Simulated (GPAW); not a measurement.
## FeAs2 (Lollingite): changed settings of a GW run in GPAW

Aim: change inputs of a GW run on FeAs2 (Lollingite) and see what moves.

Program: GPAW 26.7.0. Level of theory: LDA and many-body steps on it, plane waves. Results are calculated unless marked as measured.

## (1) Starting point

Symmetry: Pnnm, No. 58, orthorhombic system. Conventional cell: a = 5.301 Å, b = 5.986 Å, c = 2.882 Å, α = 90.00°, β = 90.00°, γ = 90.00°. Fe has 6 As at 2.36 to 2.39 Å nearest. As has 3 Fe at 2.36 to 2.39 Å and 1 As at 2.49 Å nearest. Farther neighbours are not listed.

Structure file:

```xyz
6
Lattice="5.3012 0.0000 0.0000 0.0000 5.9858 0.0000 0.0000 0.0000 2.8822" Properties=species:S:1:pos:R:3 pbc="T T T"
Fe    0.0000    0.0000    0.0000
Fe    2.6506    2.9929    1.4411
As    0.9346    2.1693    0.0000
As    4.3666    3.8165    0.0000
As    3.5852    0.8236    1.4411
As    1.7160    5.1622    1.4411
```

The cell and positions come from the Crystallography Open Database and are kept as given unless a step says otherwise.

## (2) Base

This step: GPAW 26.7.0; G0W0 on LDA, plane waves, PAW.

G0W0 replaces the xc potential by the self-energy, built once from these orbitals. Only a window of levels is corrected, while the sums run over the empty bands that the input names.

Input file run.py:

```python
import json
import numpy as np
from gpaw.mpi import world
from gpaw.response.g0w0 import G0W0

gw = G0W0('full.gpw',
    filename='gw',
    kpts=[0, 2, 6, 9],
    bands=(16, 20),
    ecut=39,
    nbands=50,
    integrate_gamma='WS',
    ppa=True)
gw.calculate()
res = {mode: {k: v for k, v in r.items() if k != 'sigma_eskwn'}
       for mode, r in gw.all_results.items()}

if world.rank == 0:
    with open('result.json', 'w') as f:
        json.dump(res, f, default=lambda x: x.tolist())
```

Launch:

```bash
mpirun -n 4 gpaw python run.py
```

Numbers of over 12 decimals in the logs are rounded to 6 here.

What it wrote:

```text
Using integrator: PointIntegrator
FrequencyGridDescriptor(from 0.000+0.000j to 0.000+27.211j eV, 2 points)
Nonperiodic BCs:  [False False False]
Using integrator: PointIntegrator
FrequencyGridDescriptor(from 0.000+0.000j to 0.000+27.211j eV, 2 points)
Nonperiodic BCs:  [False False False]
  ___  _ _ _
 |   || | | |
 | | || | | |
 |__ ||_____|
 |___|

BZ k-points: Symmetries present (total): 4

  [... matrices ...]
96 k-points: 4 x 4 x 6 Monkhorst-Pack grid + [1/8,1/8,1/12]
40 k-points in the irreducible part of the Brillouin zone
       k-points in crystal coordinates                weights
   0:     0.00000000    0.00000000    0.00000000          1/96
   1:     0.00000000    0.00000000    0.16666667          2/96
   2:     0.00000000    0.00000000    0.33333333          2/96
   3:     0.00000000    0.00000000    0.50000000          1/96
   4:     0.00000000    0.25000000    0.00000000          2/96
   5:     0.00000000    0.25000000    0.16666667          4/96
   6:     0.00000000    0.25000000    0.33333333          4/96
   7:     0.00000000    0.25000000    0.50000000          2/96
   8:     0.00000000    0.50000000    0.00000000          1/96
   9:     0.00000000    0.50000000    0.16666667          2/96
          ...
  39:     0.50000000    0.50000000    0.50000000          1/96

Distributing spins, k-points and bands (1 x 4 x 4) over 4 processes
Number of blocks: 1

Quasi particle states:
k-points (IBZ indices): [0, 2, 6, 9]
Band range: (16, 20)
  [... matrices ...]
Computational parameters:
Plane wave cut-off: 39 eV
Number of bands: 50
Coulomb cutoff: None
Broadening: 0.1 eV

fxc modes: GW
Kernel: RPA
Using Godby-Needs plasmon-pole approximation:
  Fitting energy: i*E0, E0 = 1.000 Hartree
Summing all q:

Calculating screened Coulomb potential
No Coulomb truncation
FrequencyGridDescriptor(from 0.000+0.000j to 0.000+27.211j eV, 2 points)
Removing empty qpoint cache files...

Calculating chi0 body with:
    Ground state adapter containing:
    Number of spins: 1
    Number of kpoints: 96
    Number of irreducible kpoints: 40
    Number of completely occupied states: 18
    Number of partially occupied states: 18
    Occupied states memory: 5.191040 M / cpu

    Linear response parametrization:
    q_c: [0.0, 0.0, 1.3877787807814457e-17]
    Number of frequency points: 2
    Planewave cutoff: 39.0
    Number of bands: 50
    Number of planewaves: 49
    Broadening (eta): 1e-06
    comm.size: 4
    kncomm.size: 4
    blockcomm.size: 1

    Memory estimate of potentially large arrays:
        chi0_wGG: 0.073273 M / cpu
Integrating chi0 body.

Symmetries of q_c:
    Direct symmetries (Uq -> q): 4
    Indirect symmetries (TUq -> q): 0
In total 4 allowed symmetries.

  [... matrices ...]
40 groups of equivalent kpoints. 58.333333% reduction.

Integral kind: response function
Integrating chi0 head and wings.

Symmetries of q_c:
    Direct symmetries (Uq -> q): 4
    Indirect symmetries (TUq -> q): 0
In total 4 allowed symmetries.

  [... matrices ...]
40 groups of equivalent kpoints. 58.333333% reduction.

Integral kind: response function wings

Calculating chi0 body with:
    Ground state adapter containing:
    Number of spins: 1
    Number of kpoints: 96
    Number of irreducible kpoints: 40
    Number of completely occupied states: 18
    Number of partially occupied states: 18
    Occupied states memory: 5.191040 M / cpu

[... the further q-points ...]

Results:
f:      Occupation numbers
eps:     KS-eigenvalues [eV]
vxc:     KS vxc [eV]
exx:     Exact exchange [eV]
sigma:   Self-energies [eV]
dsigma:  Self-energy derivatives
Z:       Renormalization factors
qp:      QP-energies [eV]

k-point 0 (0): (0.000, 0.000, 0.000)                GW
band       f     eps     vxc     exx   sigma  dsigma       Z      qp
                                                                   GW
  16   1.000   8.473 -30.248 -34.981   6.087  -0.460   0.685   9.400
  17   1.000   8.558 -30.556 -35.289   6.092  -0.462   0.684   9.487
  18   0.000  10.237 -30.031 -26.164  -1.689  -0.395   0.717  11.798
  19   0.000  11.101 -15.395 -11.028  -2.507  -0.247   0.802  12.593

k-point 1 (2): (0.000, 0.000, 0.333)                GW
band       f     eps     vxc     exx   sigma  dsigma       Z      qp
                                                                   GW
  16   1.000   7.975 -28.373 -32.809   5.854  -0.452   0.689   8.952
  17   1.000   8.299 -28.856 -30.738   3.722  -0.427   0.701   9.588
[...]
k-point 2 (6): (0.000, 0.250, 0.333)                GW
band       f     eps     vxc     exx   sigma  dsigma       Z      qp
                                                                   GW
[...]
k-point 3 (9): (0.000, 0.500, 0.167)                GW
band       f     eps     vxc     exx   sigma  dsigma       Z      qp
                                                                   GW
[...]
17   1.000   8.628 -26.784 -30.013   4.627  -0.401   0.714   9.626
  18   0.000   9.959 -23.405 -19.983  -1.602  -0.338   0.747  11.319
  19   0.000   9.959 -23.405 -19.983  -1.602  -0.338   0.747  11.319
```

It took 2.5 min on 4 MPI ranks of Arm Neoverse V2, shared host; peak memory 2.4 GiB.

This step gave:

```yaml
g0w0_gap_on_the_mesh: 0.7662 eV
least_direct_g0w0_gap_on_the_computed_points: 0.8042 eV
z_at_the_valence_top: 0.7139
z_at_the_conduction_bottom: 0.6996
starting_gap_on_the_mesh: 0.2474 eV
k_of_the_valence_top: 0, 0.5, 0.1667
k_of_the_conduction_bottom: 0, 0, 0.3333
```

The gap on the mesh goes from 0.25 eV to 0.77 eV, a correction of +0.52 eV.

## (3) Low response cutoff

Changes to run.py since step 2:

```diff
@@ -9,4 +9,4 @@
     bands=(16, 20),
-    ecut=39,
-    nbands=50,
+    ecut=10,
+    nbands=77,
     integrate_gamma='WS',
```

Launch:

```bash
mpirun -n 4 gpaw python run.py
```

What it wrote:

```text
Using integrator: PointIntegrator
FrequencyGridDescriptor(from 0.000+0.000j to 0.000+27.211j eV, 2 points)
Nonperiodic BCs:  [False False False]
Using integrator: PointIntegrator
FrequencyGridDescriptor(from 0.000+0.000j to 0.000+27.211j eV, 2 points)
Nonperiodic BCs:  [False False False]
  ___  _ _ _
 |   || | | |
 | | || | | |
 |__ ||_____|
 |___|

BZ k-points: Symmetries present (total): 4

  [... matrices ...]
96 k-points: 4 x 4 x 6 Monkhorst-Pack grid + [1/8,1/8,1/12]
40 k-points in the irreducible part of the Brillouin zone
       k-points in crystal coordinates                weights
   0:     0.00000000    0.00000000    0.00000000          1/96
   1:     0.00000000    0.00000000    0.16666667          2/96
   2:     0.00000000    0.00000000    0.33333333          2/96
[...]
9:     0.00000000    0.50000000    0.16666667          2/96
          ...
  39:     0.50000000    0.50000000    0.50000000          1/96

Distributing spins, k-points and bands (1 x 4 x 4) over 4 processes
Number of blocks: 1

Quasi particle states:
k-points (IBZ indices): [0, 2, 6, 9]
Band range: (16, 20)
  [... matrices ...]
Computational parameters:
Plane wave cut-off: 10 eV
Number of bands: 77
Coulomb cutoff: None
Broadening: 0.1 eV

fxc modes: GW
Kernel: RPA
Using Godby-Needs plasmon-pole approximation:
  Fitting energy: i*E0, E0 = 1.000 Hartree
Summing all q:

Calculating screened Coulomb potential
No Coulomb truncation
FrequencyGridDescriptor(from 0.000+0.000j to 0.000+27.211j eV, 2 points)
Removing empty qpoint cache files...

Calculating chi0 body with:
    Ground state adapter containing:
    Number of spins: 1
    Number of kpoints: 96
    Number of irreducible kpoints: 40
    Number of completely occupied states: 18
[...]
In total 4 allowed symmetries.

  [... matrices ...]
40 groups of equivalent kpoints. 58.333333% reduction.

Integral kind: response function
Integrating chi0 head and wings.

Symmetries of q_c:
    Direct symmetries (Uq -> q): 4
    Indirect symmetries (TUq -> q): 0
In total 4 allowed symmetries.

  [... matrices ...]
40 groups of equivalent kpoints. 58.333333% reduction.

Integral kind: response function wings

Calculating chi0 body with:
    Ground state adapter containing:
    Number of spins: 1
    Number of kpoints: 96
    Number of irreducible kpoints: 40
    Number of completely occupied states: 18
    Number of partially occupied states: 18
    Occupied states memory: 5.191040 M / cpu

[... the further q-points ...]

Results:
f:      Occupation numbers
eps:     KS-eigenvalues [eV]
vxc:     KS vxc [eV]
exx:     Exact exchange [eV]
sigma:   Self-energies [eV]
dsigma:  Self-energy derivatives
Z:       Renormalization factors
qp:      QP-energies [eV]

k-point 0 (0): (0.000, 0.000, 0.000)                GW
band       f     eps     vxc     exx   sigma  dsigma       Z      qp
                                                                   GW
  16   1.000   8.473 -30.248 -34.981   4.499  -0.298   0.770   8.292
  17   1.000   8.558 -30.556 -35.289   4.470  -0.299   0.770   8.355
  18   0.000  10.237 -30.031 -26.164  -2.160  -0.261   0.793  11.590
[...]
k-point 1 (2): (0.000, 0.000, 0.333)                GW
band       f     eps     vxc     exx   sigma  dsigma       Z      qp
                                                                   GW
[...]
k-point 2 (6): (0.000, 0.250, 0.333)                GW
band       f     eps     vxc     exx   sigma  dsigma       Z      qp
                                                                   GW
[...]
k-point 3 (9): (0.000, 0.500, 0.167)                GW
band       f     eps     vxc     exx   sigma  dsigma       Z      qp
                                                                   GW
[...]
18   0.000   9.959 -23.405 -19.983  -2.149  -0.246   0.802  10.980
  19   0.000   9.959 -23.405 -19.983  -2.149  -0.246   0.802  10.980
```

The job ended after 4.1 min (4 MPI ranks; peak memory 2.4 GiB; 16 min of CPU time).

Numbers from this step:

```yaml
g0w0_gap_on_the_mesh: 1.202 eV
least_direct_g0w0_gap_on_the_computed_points: 1.202 eV
z_at_the_valence_top: 0.7798
z_at_the_conduction_bottom: 0.7819
starting_gap_on_the_mesh: 0.2474 eV
k_of_the_valence_top: 0, 0, 0.3333
k_of_the_conduction_bottom: 0, 0, 0.3333
```

## (4) Unknown kernel

This step: G0W0 with a vertex from the B3LYP kernel on LDA, plane waves, PAW.

Changes to run.py since step 3:

```diff
@@ -9,6 +9,7 @@
     bands=(16, 20),
-    ecut=10,
+    ecut=52,
     nbands=77,
     integrate_gamma='WS',
-    ppa=True)
+    ppa=True,
+    xc='B3LYP')
 gw.calculate()
```

Launch:

```bash
mpirun -n 4 gpaw python run.py
```

What it wrote:

```text
Using integrator: PointIntegrator
FrequencyGridDescriptor(from 0.000+0.000j to 0.000+27.211j eV, 2 points)
Nonperiodic BCs:  [False False False]
Using integrator: PointIntegrator
FrequencyGridDescriptor(from 0.000+0.000j to 0.000+27.211j eV, 2 points)
Nonperiodic BCs:  [False False False]

--- the script ended with ---
AttributeError: 'XCFlags' object has no attribute 'xc'
```

Elapsed: 12 s, on 4 MPI ranks; peak memory 0.67 GiB.

The run stopped with an error after 12 s.

The program's words: AttributeError: 'XCFlags' object has no attribute 'xc'

The fault put into this input: unknown kernel.

## (5) The runs together

Times are wall times on 4 MPI ranks of Arm Neoverse V2, shared host, good to a factor of about two.

| run | mesh | bands | screening cutoff (eV) | DFT gap (eV) | gap on the mesh (eV) | direct (eV) | time |
| --- | --- | --- | --- | --- | --- | --- | --- |
| base | 4×4×6 | 50 | 39 | 0.247 | 0.766 | 0.804 | 2.5 min |
| low response cutoff | 4×4×6 | 77 | 10 | 0.247 | 1.202 | 1.202 | 4.1 min |

## (6) Summary of results

```json
{
  "base": "0.766 eV",
  "low response cutoff": "1.202 eV",
  "known limits": "not at the basis limit; no spin polarisation; d states lean on the start; no spin-orbit coupling; coarse k mesh"
}
```

In words: Low response cutoff: +0.436 eV against base (keys changed: ecut_chi and nbands; the shift is their joint effect). Bands and cutoff are finite, so the gap is not at the basis limit. The miss can reach some tenths of an eV and take either sign; the mesh is an error of its own. These stock PAW sets were not made for GW; the filled d or f shell of As lies in the frozen core, which bears on start and correction. The 4×4×6 mesh is coarse for this cell, which bears on the long-range parts of exchange and screening. The runs have no spin polarisation. For a closed low-spin shell that is the natural state; where a d or f shell is open it is a constraint, and the gap is then not the crystal's own. With d states at the gap, one-shot GW leans hard on its start. The many-body steps are scalar-relativistic: spin-orbit coupling is not in them.

[Paths, hosts, dates, memory and timing lines, banners, echoed tables and standing remarks are left out of the program output.]

[Logs are printed without paths, hosts, clocks, repeated set-up lines and the standing remarks that a program may print on its own settings, such as how far it seeks lower states.]

[Runs of the session that timed out or met a known fault of the program may be left out.]

[Hosts, paths, dates, database ids (printed as entryN), source tags and the programs' standing remarks are cut or masked in the printed files.]
